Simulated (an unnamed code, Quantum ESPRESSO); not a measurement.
# N (P6_3/mmc): what a setting does to the phonons, part 5 of 6

Wanted: convergence of the phonon frequencies of N (P6_3/mmc).

Quantum ESPRESSO 7.5; DFT LDA, scalar-relativistic, plane waves, PseudoDojo stringent norm-conserving pseudopotentials.

So far. Step 6 (Modes with the sum rule): The rule moves no optical mode by more than 0.1 cm⁻¹. Step 14 (The series together: tr2_ph): The modes lie up to 800.7 cm⁻¹ from the reference run of the series, and 0.05 cm⁻¹ in the run next to it. The relaxed cell has a = 3.515, c = 6.833 Å (conventional setting).

### Step 22. Self-consistent run for the response, k mesh 8×8×5

Contents of scf.in:

```
&control
   calculation = 'scf'
   prefix = 'x'
   outdir = './tmp'
   pseudo_dir = './pseudo'
   tprnfor = .true.
   tstress = .true.
/
&system
   ibrav = 0
   nat = 4
   ntyp = 1
   ecutwfc = 84.0
   occupations = 'fixed'
   nbnd = 12
/
&electrons
   conv_thr = 1.0d-12
   mixing_beta = 0.7
   electron_maxstep = 100
/
ATOMIC_SPECIES
 N      14.0070  N.upf
CELL_PARAMETERS angstrom
     3.515473565    0.000000000    0.000000000
    -1.757736785    3.044489412    0.000000000
     0.000000000    0.000000000    6.833398920
ATOMIC_POSITIONS crystal
 N      0.333333333   0.666666667   0.330337501
 N      0.333333333   0.666666667   0.169662499
 N      0.666666667   0.333333333   0.830337501
 N      0.666666667   0.333333333   0.669662499
K_POINTS automatic
 8 8 5 0 0 0
```

The run is started by

```sh
$ OMP_NUM_THREADS=1 mpirun -n 4 pw.x -nk 4 -in scf.in > scf.out
```

The program printed:

```text
[banners, grids, parts of the stress and lines that vanish by symmetry left out]
[banner, memory and clock lines left out]
Program PWSCF v.7.5

[...]
kinetic-energy cutoff     =      84.0000  Ry
     charge density cutoff     =     336.0000  Ry
     scf convergence threshold =      1.0E-12
[...]
Exchange-correlation= SLA  PW   NOGX NOGC
                           (   1   4   0   0   0   0   0)
[...]
24 Sym. Ops., with inversion, found (12 have fractional translation)
[...]
number of k points=    30
[...]
End of self-consistent calculation
[...]
highest occupied, lowest unoccupied level (ev):    -4.2143    2.1017
!    total energy              =     -82.81263041 Ry
[...]
convergence has been achieved in   9 iterations
[...]
atom    1 type  1   force =     0.00000000   -0.00000000    0.00002196
     atom    2 type  1   force =     0.00000000    0.00000000   -0.00002196
     atom    3 type  1   force =    -0.00000000   -0.00000000    0.00002196
     atom    4 type  1   force =     0.00000000    0.00000000   -0.00002196
     Total force =     0.000044     Total SCF correction =     0.000000
[...]
total   stress  (Ry/bohr**3)                   (kbar)     P=       -0.02
[...]
XML data file, charge density, pseudopotentials, collected wavefunctions
```

### Step 23. Response at one wavevector, k mesh 8×8×5

It starts from a fresh copy of the ground state of step 22.

Contents of ph.in:

```
phonons
&inputph
   prefix = 'x'
   outdir = './tmp'
   fildyn = 's.dyn'
   tr2_ph = 1.0d-18
/
0.499999999988 0.288675135095 0.257227304169
```

The run is started by

```sh
$ OMP_NUM_THREADS=1 mpirun -n 4 ph.x -nk 4 -in ph.in > ph.out
```

The program printed:

```text
[banners, grids, parts of the stress and lines that vanish by symmetry left out]
[banner, memory and clock lines left out]
Program PHONON v.7.5

[...]
Exchange-correlation= PW
                           (   1   4   0   0   0   0   0)
[...]
kinetic-energy cutoff     =      84.0000  Ry
     charge density cutoff     =     336.0000  Ry
     Exchange-correlation= PW
                           (   1   4   0   0   0   0   0)
[...]
24 Sym. Ops., with inversion, found
[...]
number of k points=   126
[...]
End of band structure calculation
[...]
highest occupied, lowest unoccupied level (ev):    -4.2143    2.1017
[...]
kinetic-energy cut-off    =      84.0000  Ry
     charge density cut-off    =     336.0000  Ry
     convergence threshold     =      1.0E-18
[...]
Exchange-correlation= PW
                           (   1   4   0   0   0   0   0)
[...]
End of self-consistent calculation
     Convergence has been achieved
     Representation #   5 modes #   9  10
[...]
End of self-consistent calculation
     Convergence has been achieved
     Representation #   6 modes #  11  12
[...]
End of self-consistent calculation
     Convergence has been achieved
[...]
q = (    0.500000000   0.288675135   0.257227304 )
[...]
freq (    1) =      -1.521572 [THz] =     -50.754189 [cm-1]
     freq (    2) =      -1.521572 [THz] =     -50.754189 [cm-1]
     freq (    3) =       0.706708 [THz] =      23.573246 [cm-1]
     freq (    4) =       0.706708 [THz] =      23.573246 [cm-1]
     freq (    5) =       1.845227 [THz] =      61.550164 [cm-1]
     freq (    6) =       1.845227 [THz] =      61.550164 [cm-1]
     freq (    7) =       2.992654 [THz] =      99.824179 [cm-1]
     freq (    8) =       2.992654 [THz] =      99.824179 [cm-1]
     freq (    9) =       3.064740 [THz] =     102.228713 [cm-1]
     freq (   10) =       3.064740 [THz] =     102.228713 [cm-1]
     freq (   11) =      70.822177 [THz] =    2362.373533 [cm-1]
     freq (   12) =      70.822177 [THz] =    2362.373533 [cm-1]
 **************************************************************************
```

The highest mode lies at 2362.4 cm⁻¹, +0.0 from the run before, and the lowest at 50.8i cm⁻¹.

### Step 24. Self-consistent run for the response, k mesh 10×10×7

Edit scf.in of step 22 so:

```diff
@@ -33,2 +33,2 @@
 K_POINTS automatic
- 8 8 5 0 0 0
+ 10 10 7 0 0 0
```

The run is started by

```sh
$ OMP_NUM_THREADS=1 mpirun -n 4 pw.x -nk 4 -in scf.in > scf.out
```

The program printed:

```text
[banners, grids, parts of the stress and lines that vanish by symmetry left out]
[banner, memory and clock lines left out]
Program PWSCF v.7.5

[...]
kinetic-energy cutoff     =      84.0000  Ry
     charge density cutoff     =     336.0000  Ry
     scf convergence threshold =      1.0E-12
[...]
Exchange-correlation= SLA  PW   NOGX NOGC
                           (   1   4   0   0   0   0   0)
[...]
24 Sym. Ops., with inversion, found (12 have fractional translation)
[...]
number of k points=    56
[...]
End of self-consistent calculation
[...]
highest occupied, lowest unoccupied level (ev):    -4.2143    2.1017
!    total energy              =     -82.81263046 Ry
[...]
convergence has been achieved in   9 iterations
[...]
atom    1 type  1   force =    -0.00000000   -0.00000000    0.00002194
     atom    2 type  1   force =     0.00000000    0.00000000   -0.00002194
     atom    3 type  1   force =    -0.00000000   -0.00000000    0.00002194
     atom    4 type  1   force =    -0.00000000   -0.00000000   -0.00002194
     Total force =     0.000044     Total SCF correction =     0.000000
[...]
total   stress  (Ry/bohr**3)                   (kbar)     P=       -0.02
[...]
XML data file, charge density, pseudopotentials, collected wavefunctions
```

### Step 25. Response at one wavevector, k mesh 10×10×7

It starts from a fresh copy of the ground state of step 24.

ph.in is that of step 23.

The run is started by

```sh
$ OMP_NUM_THREADS=1 mpirun -n 4 ph.x -nk 4 -in ph.in > ph.out
```

The program printed:

```text
[banners, grids, parts of the stress and lines that vanish by symmetry left out]
[banner, memory and clock lines left out]
Program PHONON v.7.5

[...]
Exchange-correlation= PW
                           (   1   4   0   0   0   0   0)
[...]
kinetic-energy cutoff     =      84.0000  Ry
     charge density cutoff     =     336.0000  Ry
     Exchange-correlation= PW
                           (   1   4   0   0   0   0   0)
[...]
24 Sym. Ops., with inversion, found
[...]
number of k points=   248
[...]
End of band structure calculation
[...]
highest occupied, lowest unoccupied level (ev):    -4.2143    2.1017
[...]
kinetic-energy cut-off    =      84.0000  Ry
     charge density cut-off    =     336.0000  Ry
     convergence threshold     =      1.0E-18
[...]
Exchange-correlation= PW
                           (   1   4   0   0   0   0   0)
[...]
End of self-consistent calculation
     Convergence has been achieved
     Representation #   5 modes #   9  10
[...]
End of self-consistent calculation
     Convergence has been achieved
     Representation #   6 modes #  11  12
[...]
End of self-consistent calculation
     Convergence has been achieved
[...]
q = (    0.500000000   0.288675135   0.257227304 )
[...]
freq (    1) =      -1.521259 [THz] =     -50.743729 [cm-1]
     freq (    2) =      -1.521259 [THz] =     -50.743729 [cm-1]
     freq (    3) =       0.707737 [THz] =      23.607576 [cm-1]
     freq (    4) =       0.707737 [THz] =      23.607576 [cm-1]
     freq (    5) =       1.845474 [THz] =      61.558387 [cm-1]
     freq (    6) =       1.845474 [THz] =      61.558387 [cm-1]
     freq (    7) =       2.992840 [THz] =      99.830405 [cm-1]
     freq (    8) =       2.992840 [THz] =      99.830405 [cm-1]
     freq (    9) =       3.065018 [THz] =     102.238003 [cm-1]
     freq (   10) =       3.065018 [THz] =     102.238003 [cm-1]
     freq (   11) =      70.822190 [THz] =    2362.373987 [cm-1]
     freq (   12) =      70.822190 [THz] =    2362.373987 [cm-1]
 **************************************************************************
```

The highest mode lies at 2362.4 cm⁻¹, +0.0 from the run before, and the lowest at 50.7i cm⁻¹.

### Step 26. The series together: k divisions

No sum rule. Series, by row:

```csv
k divisions (longest),mode 1 (cm⁻¹),mode 2 (cm⁻¹),mode 3 (cm⁻¹),mode 4 (cm⁻¹),mode 5 (cm⁻¹),mode 6 (cm⁻¹),mode 7 (cm⁻¹),mode 8 (cm⁻¹),mode 9 (cm⁻¹),mode 10 (cm⁻¹),mode 11 (cm⁻¹),mode 12 (cm⁻¹),pressure (GPa)
2,-29.57,-29.57,50.93,50.93,124.9,124.9,137.3,137.3,145.6,145.6,2356,2356,0.37
3,-49.6,-49.6,25.19,25.19,62.62,62.62,100.3,100.3,102.7,102.7,2362,2362,0.01
4,-50.71,-50.71,23.66,23.66,61.6,61.6,99.84,99.84,102.2,102.2,2362,2362,0
6,-50.75,-50.75,23.6,23.6,61.56,61.56,99.83,99.83,102.2,102.2,2362,2362,0
8,-50.75,-50.75,23.57,23.57,61.55,61.55,99.82,99.82,102.2,102.2,2362,2362,0
10,-50.74,-50.74,23.61,23.61,61.56,61.56,99.83,99.83,102.2,102.2,2362,2362,0
```

Shifts of the modes along the series. Frequency less that of the tightest run against k divisions:

| k divisions | mode 3 (cm⁻¹) | mode 5 (cm⁻¹) | mode 7 (cm⁻¹) | mode 9 (cm⁻¹) | mode 11 (cm⁻¹) |
| --- | --- | --- | --- | --- | --- |
| 2.00 | 27.3 | 63.3 | 37.5 | 43.4 | -6.61 |
| 3.00 | 1.58 | 1.06 | 0.52 | 0.45 | 0 |
| 4.00 | 0.05 | 0.04 | 0.01 | 0 | 0.01 |
| 6.00 | -0.01 | 0 | 0 | 0 | 0 |
| 8.00 | -0.04 | -0.01 | -0.01 | -0.01 | 0 |
| 10.00 | 0 | 0 | 0 | 0 | 0 |

The modes lie up to 63.3 cm⁻¹ from the reference run of the series, and 0.04 cm⁻¹ in the run next to it.

[end of part 5 of 6]

[Host names and launcher messages were left out of these logs when they were recorded.]

[Logs are printed without paths, hosts, clocks, repeated set-up lines and the standing remarks that a program may print on its own settings, such as how far it seeks lower states.]

[Hosts, paths, dates, database ids (printed as entryN), source tags and the programs' standing remarks are cut or masked in the printed files.]
